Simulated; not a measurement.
# V_Mg (−1) in a 56-atom cell of MgSc2S4 (Fd-3m), part 2 of 2

Aim: the structure, spin and electronic states of V_Mg in MgSc2S4 (Fd-3m) with charge −1. The model is a cell of 56 host atoms with 1 Mg taken out.

Plane-wave PAW DFT, PBEsol and LDA; relaxation and single points of a defect supercell at fixed charge in a uniform background.

So far: Set-up; Geometry, PBEsol.

**3. Levels and charges at this geometry**

Level of this step: plane-wave PAW DFT, PBEsol; single point of a charged defect supercell on the structure relaxed with PBEsol.

Defect states can disperse in a cell of this size, so the energy is taken again at a 2×2×2 shifted mesh, on the relaxed structure. This run also reports how far each state near the gap is spread, and the spin density at the nuclei.

The sampling is now a 2×2×2 shifted mesh.

File qm1_M1.point/input.yaml:

```yaml
crystal:
  checkpoint: "../qm1_M1.relax.run"
  host: checkpoint
total_charge: -1
basis:
  ecutwfc: 420
  xc_grid: 2
hamiltonian:
  xc: pbesol
kpoints:
  mp_grid: { grid: [2, 2, 2], shift: [0.5, 0.5, 0.5] }
magnetization:
  spin_polarized: true
  initial_magnetization: 1
  spin_locking: { lock_magnetization: hard }
scf:
  occupations: { method: fermi_dirac, width: 0.01 }
  max_iter: 80
output:
  forces: true
  eigenvalues: true
  charged_corrections:
    epsilon: 6.61
    static_epsilon: 15.67
    defect_position: [0.25, 0.75, 0.75]
  eigenstates: { localisation: true }
  populations: true
  efg: {}
checkpoint:
  read: "../qm1_M1.relax.run"
  write: "../qm1_M1.point.run"
  compress: false
  write_wavefunctions: false
  write_every: 100000
```

Launch:

```sh
$ dft run input.yaml --threads 4 --pin off --max-ram 14131MiB --backend cpu --events-out ev --progress --plain --runs-dir out
```

Numbers of over 12 decimals in the logs are rounded to 6 here.

What it wrote:

```text
[...]
crystal.checkpoint: the structure is that of <dir>, a `relax` run, at its step 6: its result, under pbesol at a charge of -1 e; 55 atoms read, 0 with a starting moment; crystal.structure_sha256 for this input is
[...]
Crystal: 55 atoms, lattice volume = 1184.527 Å³
Basis set: ecut = 420 eV, 23031 PW (Γ), exchange–correlation on 144×144×144 points (8 copies of the dense FFT grid, shifted against one another)
Bands: 275, of which v1, the nominal top of the filled ones, is band 220 counted from 1 (219 counted from 0)
Symmetry: 1 space group operations
[...]
k-points: 4 of 8 (time reversal used)
[...]
Stability of the state it starts from, as read at its close in the collinear treatment: not read negative (Ritz values of 1 − χ₀K, real part plus size of imaginary part, from 1.1 to 1.4, by its mixing steps under no symmetry); [...]
Starting moments: Σ|m| = 1 μB on 55 of 55 sites; this step starts from the density that it was given
[...]
iter 1 solved again at ethr=5.54e-6 eV; its pass at ethr=3.10e-3 eV (dr2=2.43e-2 eV) is discarded
SCF iter   1: F=—  HF=-75574.144897 eV  |F-HF|=—  |Δ(HF+E_count)|=         —  Δρ=1.19e-3 (↑3.26e-4 ↓1.19e-3)  dr2=2.42e-2  dr2_m=4.25e-3  M=1.000 μB ∫|m|=1.060 μB  β_m=0.30  ethr=5.54e-6  ⟨swp⟩=5.5  Hψ=13300  notcnv=0
[...]
spin=Collinear: Kerker preconditioning applied to the charge; magnetization (m = ρ↑ − ρ↓) channel mixes plain (no charge-response kernel on spin).
SCF iter   2: F=—  HF=-75574.144344 eV  |F-HF|=—  |Δ(HF+E_count)|=   5.53e-4  Δρ=8.83e-4 (↑2.49e-4 ↓8.83e-4)  dr2=1.45e-2  dr2_m=2.37e-3  M=1.000 μB ∫|m|=1.058 μB  β_m=0.65  ethr=5.51e-6  ⟨swp⟩=1.2  Hψ=2202  notcnv=0
[...]
SCF iter  10: F=-75574.144208 eV  HF=-75574.144208 eV  |F-HF|=7.45e-9  |Δ(HF+E_count)|=   3.84e-9  Δρ=3.16e-7 (↑2.40e-7 ↓3.16e-7)  dr2=1.41e-8  dr2_m=1.22e-10  M=1.000 μB ∫|m|=1.056 μB  ethr=1.72e-11  ⟨swp⟩=3.0  Hψ=4768  notcnv=0
SCF 1 converged in 10 iterations: F = -75574.144208 eV  dr2 = 1.41e-8
[...]
SCF converged after 10 iterations
[...]
Magnetization: 1.0000 μB (220.0000 up, 219.0000 down)
Absolute magnetization: 1.0586 μB (∫|ρ↑−ρ↓|, with the PAW one-centre terms)
[...]
Per-site moments (μB) at R_I (Å): [(0.000578376, 1.001771), (0.000582146, 1.001360), (0.00060296, 1.003422), [... 52 left out ...]
Free energy (F): -75574.144208 eV
[...]
Internal energy: -75574.130829 eV  (E = F + TS)
E sigma→0 (E₀):  -75574.137519 eV
Entropy (-TS):   -0.013378 eV (-0.243 meV/atom)
Fermi energy:    5.653293 (↑ 6.626377, ↓ 5.652798) eV
[...]
--- Forces (eV/Å), atoms counted from 1 ---
  atom   1  Mg    -0.00617994    -0.01230451     0.00112893
  atom   2  Mg    -0.00830976    -0.01366996     0.00458580
  [... 6 atoms left out ...]
  atom   9  Sc     0.00337859    -0.00051056     0.00979765
  [... 3 atoms left out ...]
  atom  13  Sc    -0.01294008    -0.00742301     0.04162285
  [... 2 atoms left out ...]
  atom  16  Sc    -0.01473186     0.05600831    -0.02484848
  [... 2 atoms left out ...]
  atom  19  Sc    -0.03092540    -0.00239079    -0.01038187
  atom  20  Sc     0.00605168    -0.03619125    -0.00889648
  [... 2 atoms left out ...]
  atom  23  Sc     0.05140017    -0.00973862    -0.02532183
  [... 1 atom left out ...]
  atom  25  S      0.00220406     0.00767627    -0.00010904
  [... 11 atoms left out ...]
  atom  37  S     -0.00915741    -0.00538930     0.02420769
  [... 3 atoms left out ...]
  atom  41  S     -0.00585429    -0.00799247     0.00094120
  [... 11 atoms left out ...]
  atom  53  S      0.01278123    -0.00681420     0.00557419
  [... 2 atoms left out ...]
  max |Σ_I F_I| component: 4.19e-5 eV/Å
--- PAW observables at the nuclei: V_zz in 10²¹ V/m², potentials from the cell's mean, atoms counted from 1 ---
  [... 16 lines on atoms farther from the defect left out ...]
  atom   9  Sc V_zz =    -0.863446   η = 0.0738   by run symmetry: allowed
            electrostatic potential = -2365.646953 V   contact ρ = 48427.178491 e/Å³   contact ρ_s (e/Å³): all electrons -0.014674, valence -0.015348
  [... 6 lines on atoms farther from the defect left out ...]
  atom  13  Sc V_zz =    -0.946956   η = 0.0699   by run symmetry: allowed
[...]
atom  16  Sc V_zz =    -0.920074   η = 0.1565   by run symmetry: allowed
[...]
atom  19  Sc V_zz =    -0.917720   η = 0.1331   by run symmetry: allowed
[...]
atom  20  Sc V_zz =    -0.878759   η = 0.1311   by run symmetry: allowed
[...]
atom  23  Sc V_zz =    -0.931441   η = 0.1748   by run symmetry: allowed
[...]
atom  25  S  V_zz =    +0.663103   η = 0.2343   by run symmetry: allowed
[...]
atom  37  S  V_zz =    +0.340392   η = 0.3911   by run symmetry: allowed
[...]
atom  41  S  V_zz =    +0.371673   η = 0.6077   by run symmetry: allowed
[...]
atom  53  S  V_zz =    +0.833390   η = 0.1343   by run symmetry: allowed
[...]
--- Charged-cell corrections in eV (Makov–Payne, q = -1.000 e, ε = 6.610 of the electrons, 15.670 with the ions) ---
[...]
E_corr1          = +0.292086  (monopole, q²α_M/2εL)
  F Makov-Payne    = n/a  (the rows are of the electrons' constant alone; dft place-levels tells what screens the charge)
[...]
--- Band table (eV; the first three rows and the last of 8) ---
[...]
[... further k-points left out ...]
--- Löwdin populations: 55 sites ---
  site symbol       q [e]    m [muB]
     0     Mg      8.5608    -0.0007
     1     Mg      8.5604    -0.0007
  [... 6 atoms left out ...]
     8     Sc     10.2014    -0.0026
  [... 3 atoms left out ...]
    12     Sc     10.2029    -0.0026
  [... 2 atoms left out ...]
    15     Sc     10.2029    -0.0025
  [... 2 atoms left out ...]
    18     Sc     10.2024    -0.0025
    19     Sc     10.2030    -0.0026
  [... 2 atoms left out ...]
    22     Sc     10.2029    -0.0025
  [... 1 atom left out ...]
    24      S      6.4664     0.0598
  [... 11 atoms left out ...]
    36      S      6.4666     0.0510
  [... 3 atoms left out ...]
    40      S      6.4647     0.0496
  [... 11 atoms left out ...]
    52      S      6.4661     0.0650
  [... 2 atoms left out ...]
  spilling = 0.005010 (of n_electrons = 439.000000)
```

Wall time 3.4 min (4 threads of Arm Neoverse V2, shared host); peak memory 6.1 GiB; 13 min of CPU time.

Under PBEsol at a 2×2×2 shifted mesh the largest force component on this structure is 0.06 eV/Å.

States next to the filling edge at the first k-point, on the run's own zero (eigenstates.tsv). The participation number counts the atoms that a state is spread over, of 55; bands count from 0.

| spin | band | energy (eV) | occupation | participation | largest share on | share |
| --- | --- | --- | --- | --- | --- | --- |
| down | 214 | 5.194 | 1.00 | 8.2 | S41 | 0.32 |
| down | 215 | 5.285 | 1.00 | 33.2 | S28 | 0.05 |
| down | 216 | 5.408 | 1.00 | 26.0 | S37 | 0.08 |
| down | 217 | 5.415 | 1.00 | 25.3 | S53 | 0.09 |
| down | 218 | 5.649 | 0.59 | 34.9 | S37 | 0.06 |
| down | 219 | 5.660 | 0.33 | 33.8 | S53 | 0.07 |
| down | 220 | 7.627 | 0.00 | 26.7 | Sc10 | 0.08 |
| down | 221 | 7.700 | 0.00 | 26.7 | Sc18 | 0.08 |
| down | 222 | 7.701 | 0.00 | 26.7 | Sc14 | 0.08 |
| down | 223 | 7.932 | 0.00 | 30.6 | Sc17 | 0.05 |
| down | 224 | 7.934 | 0.00 | 28.5 | Sc16 | 0.07 |
| up | 214 | 5.162 | 1.00 | 8.4 | S41 | 0.31 |
| up | 215 | 5.259 | 1.00 | 33.1 | S42 | 0.05 |
| up | 216 | 5.377 | 1.00 | 26.4 | S37 | 0.08 |
| up | 217 | 5.380 | 1.00 | 25.8 | S53 | 0.08 |
| up | 218 | 5.620 | 1.00 | 35.3 | S37 | 0.06 |
| up | 219 | 5.625 | 1.00 | 34.6 | S53 | 0.06 |
| up | 220 | 7.623 | 0.00 | 26.9 | Sc10 | 0.08 |
| up | 221 | 7.696 | 0.00 | 26.7 | Sc18 | 0.08 |
| up | 222 | 7.698 | 0.00 | 26.7 | Sc14 | 0.08 |
| up | 223 | 7.928 | 0.00 | 30.6 | Sc21 | 0.05 |
| up | 224 | 7.930 | 0.00 | 28.5 | Sc16 | 0.07 |

Löwdin populations of the atoms near the centre, and their excess over far atoms of the same element, which can also hold differences between inequivalent host sites (the log counts sites from 0):

| atom | distance from the centre (Å) | electrons | excess |
| --- | --- | --- | --- |
| S41 | 2.42 | 6.465 | -0.238 |
| S37 | 2.43 | 6.467 | -0.236 |
| S25 | 2.45 | 6.466 | -0.236 |
| S53 | 2.45 | 6.466 | -0.236 |
| Sc16 | 4.31 | 10.203 | 0.013 |
| Sc13 | 4.31 | 10.203 | 0.013 |
| Sc19 | 4.31 | 10.202 | 0.012 |
| Sc23 | 4.31 | 10.203 | 0.013 |

The largest moments in the atoms' spheres: S53 0.05, S25 0.04, S37 0.04, S41 0.04, S26 0.02, S36 0.02 μB.

Contact couplings A = (2/3) μ0 ge μB gN μN ρs / (2S h), for each element's most abundant magnetic isotope:

| atom | isotope | distance from the centre (Å) | contact spin density (e/Å³) | A (MHz) |
| --- | --- | --- | --- | --- |
| Sc21 | 45Sc | 4.34 | -0.0164 | -2.6 |
| Sc17 | 45Sc | 4.33 | -0.0162 | -2.6 |
| Sc8 | 45Sc | 4.33 | -0.0161 | -2.6 |
| Sc15 | 45Sc | 4.33 | -0.0159 | -2.6 |
| Sc11 | 45Sc | 4.33 | -0.0155 | -2.5 |
| Sc12 | 45Sc | 4.33 | -0.0155 | -2.5 |
| Sc19 | 45Sc | 4.31 | -0.0155 | -2.5 |
| Sc16 | 45Sc | 4.31 | -0.0154 | -2.5 |
| Sc20 | 45Sc | 4.32 | -0.0153 | -2.5 |
| Sc23 | 45Sc | 4.31 | -0.0151 | -2.4 |

**4. Levels and charges at this geometry, LDA**

LDA on the same structure is run to see how far the result rests on the functional, though not on the errors that semilocal functionals share; the sampling changes too, to one point at (¼, ¼, ¼), so differences hold both changes. This run also reports how far each state near the gap is spread, and the spin density at the nuclei.

The sampling is now one point at (¼, ¼, ¼).

qm1_M1.lda/input.yaml, as its differences from qm1_M1.point/input.yaml of step 3:

```diff
@@ -8,5 +8,5 @@
 hamiltonian:
-  xc: pbesol
+  xc: lda
 kpoints:
-  mp_grid: { grid: [2, 2, 2], shift: [0.5, 0.5, 0.5] }
+  mp_grid: { grid: [1, 1, 1], shift: [0.25, 0.25, 0.25] }
 magnetization:
@@ -29,4 +29,3 @@
 checkpoint:
-  read: "../qm1_M1.relax.run"
-  write: "../qm1_M1.point.run"
+  write: "../qm1_M1.lda.run"
   compress: false
```

What it wrote:

```text
[...]
Crystal: 55 atoms, lattice volume = 1184.527 Å³
Basis set: ecut = 420 eV, 23031 PW (Γ), exchange–correlation on 144×144×144 points (8 copies of the dense FFT grid, shifted against one another)
Bands: 275, of which v1, the nominal top of the filled ones, is band 220 counted from 1 (219 counted from 0)
Symmetry: 1 space group operations
[...]
k-points: 1
[...]
Starting moments: Σ|m| = 1 μB on 55 of 55 sites
[...]
SCF iter   1: F=—  HF=-74632.622831 eV  |F-HF|=—  |Δ(HF+E_count)|=         —  Δρ=1.88e-2 (↑1.82e-2 ↓1.88e-2)  dr2=4.37e1  dr2_m=9.42e-3  M=1.000 μB ∫|m|=1.007 μB  β_m=0.30  ethr=3.10e-3  ⟨swp⟩=5.0  Hψ=1744  notcnv=0  defer=14
[...]
atom  53  S  V_zz =    +1.181864   η = 0.1927   by run symmetry: allowed
[...]
E_corr1          = +0.292086  (monopole, q²α_M/2εL)
[...]
--- Band table (eV) ---
[...]
--- Löwdin populations: 55 sites ---
  site symbol       q [e]    m [muB]
     0     Mg      8.5723    -0.0006
     1     Mg      8.5711    -0.0007
[...]
8     Sc     10.2344     0.0005
[...]
12     Sc     10.2242    -0.0026
[...]
15     Sc     10.2242    -0.0020
[...]
18     Sc     10.2237    -0.0023
    19     Sc     10.2244    -0.0024
[...]
22     Sc     10.2242    -0.0023
  [... 1 atom left out ...]
    24      S      6.4509     0.0595
  [... 11 atoms left out ...]
    36      S      6.4512     0.0502
  [... 3 atoms left out ...]
    40      S      6.4562     0.0433
  [... 11 atoms left out ...]
    52      S      6.4506     0.0647
  [... 2 atoms left out ...]
  spilling = 0.005034 (of n_electrons = 439.000000)
[key lines of the parts left out:]
SCF converged after 13 iterations
Magnetization: 1.0000 μB (220.0000 up, 219.0000 down)
Free energy (F): -74652.822873 eV
Fermi energy:    5.501183 (↑ 6.428991, ↓ 5.499848) eV
```

Run time: 74 s. Hardware: 4 threads; peak memory 3.2 GiB; 4.8 min of CPU time.

Under LDA at one point at (¼, ¼, ¼) the largest force component on this structure is 0.13 eV/Å, so it isn't at rest in these settings.

The largest moments in the atoms' spheres: S53 0.05, S25 0.04, S37 0.04, S41 0.03, S43 0.03, S29 0.03 μB.

Contact couplings A = (2/3) μ0 ge μB gN μN ρs / (2S h), for each element's most abundant magnetic isotope:

| atom | isotope | distance from the centre (Å) | contact spin density (e/Å³) | A (MHz) |
| --- | --- | --- | --- | --- |
| Sc21 | 45Sc | 4.34 | -0.0171 | -2.8 |
| Sc17 | 45Sc | 4.33 | -0.0170 | -2.7 |
| Sc15 | 45Sc | 4.33 | -0.0165 | -2.7 |
| Sc19 | 45Sc | 4.31 | -0.0162 | -2.6 |
| Sc12 | 45Sc | 4.33 | -0.0160 | -2.6 |

From the caveats of place-levels on the PBEsol run of this state at a 2×2×2 shifted mesh, each cut to its opening words:

- charge −1 (1 μB): it parts from the run at its places by a charge that spreads by about 4.2 Å along one vector (1.8 Å or more is wide), by its potential at epsilon 6.61, taken [...]
- charge −1 (1 μB): its displacements don't fall off away from the defect: farther atoms stand 0.011 Å off the host's places

**5. Summary of results**

```
charge                                                                 : −1
total moment                                                           : 1.00 μB, locked in the input
energy gained in the first finished relaxation of this state as set up : 0.69 eV, from the randomly displaced start
largest displacement from the ideal sites (PBEsol)                     : 0.08 Å
atoms nearest to the centre (PBEsol)                                   : S 2.42, S 2.43, S 2.45, S 2.45, Sc 4.31, Sc 4.31, Sc 4.31, Sc 4.31, Sc 4.32, Sc 4.32, Sc 4.33, Sc 4.33, Sc 4.33, Sc 4.33 Å
states at the filling edge (PBEsol, 2×2×2 shifted mesh)                : filled in part
largest moment in an atom's sphere (PBEsol, 2×2×2 shifted mesh)        : 0.05 μB on S53; 1 other comes within a tenth of that
states at the filling edge (LDA, one point at (¼, ¼, ¼))               : filled in part
largest moment in an atom's sphere (LDA, one point at (¼, ¼, ¼))       : 0.05 μB on S53; 1 other comes within a tenth of that
```

**Reading.** At charge −1 the cell relaxes by 0.69 eV from its start (a figure that depends in part on that start) in its first finished relaxation; after the last one (PBEsol) atoms stand up to 0.08 Å from the ideal sites. place-levels (PBEsol) holds charge −1 at 1 μB, and puts (0/−1) at 0.09 eV and (−1/−2) at 0.21 eV above the valence top, with a gap of 1.46 eV. The energy fell by 0.686 eV from the randomly displaced start; against the sites as typed, Sc16 ends farthest off, by 0.08 Å, once the mean shift is taken out. Against a neutral run at the same places, place-levels reads the difference in charge as wide (4.18 Å where it is widest against the cell, wide from 1.83 Å); the carrier so read can be that of either run. Under PBEsol at a 2×2×2 shifted mesh, some levels at the filling edge are filled in part, under a smearing of 0.01 eV. Under PBEsol the spin or a carrier reads as spread out; as far as it is, those hyperfine couplings shrink as the cell grows and aren't those of a centre alone. Under LDA at one point at (¼, ¼, ¼), some levels at the filling edge are filled in part, under a smearing of 0.01 eV. Under LDA the spin or a carrier reads as spread out; as far as it is, those hyperfine couplings shrink as the cell grows and aren't those of a centre alone. Limits (PBEsol results): PBEsol makes the gap too small and tends to spread out bound carriers.

[Logs are printed without paths, hosts, clocks, repeated set-up lines and the standing remarks that a program may print on its own settings, such as how far it seeks lower states.]

[Hosts, paths, dates, database ids (printed as entryN), source tags and the programs' standing remarks are cut or masked in the printed files.]

[A defect's name tells the site on which it was built; relaxed atoms can leave that site.]

[For some hosts the program warned that the k-mesh of the response run may be too coarse for force constants and the static dielectric constant; such warnings are not shown here.]
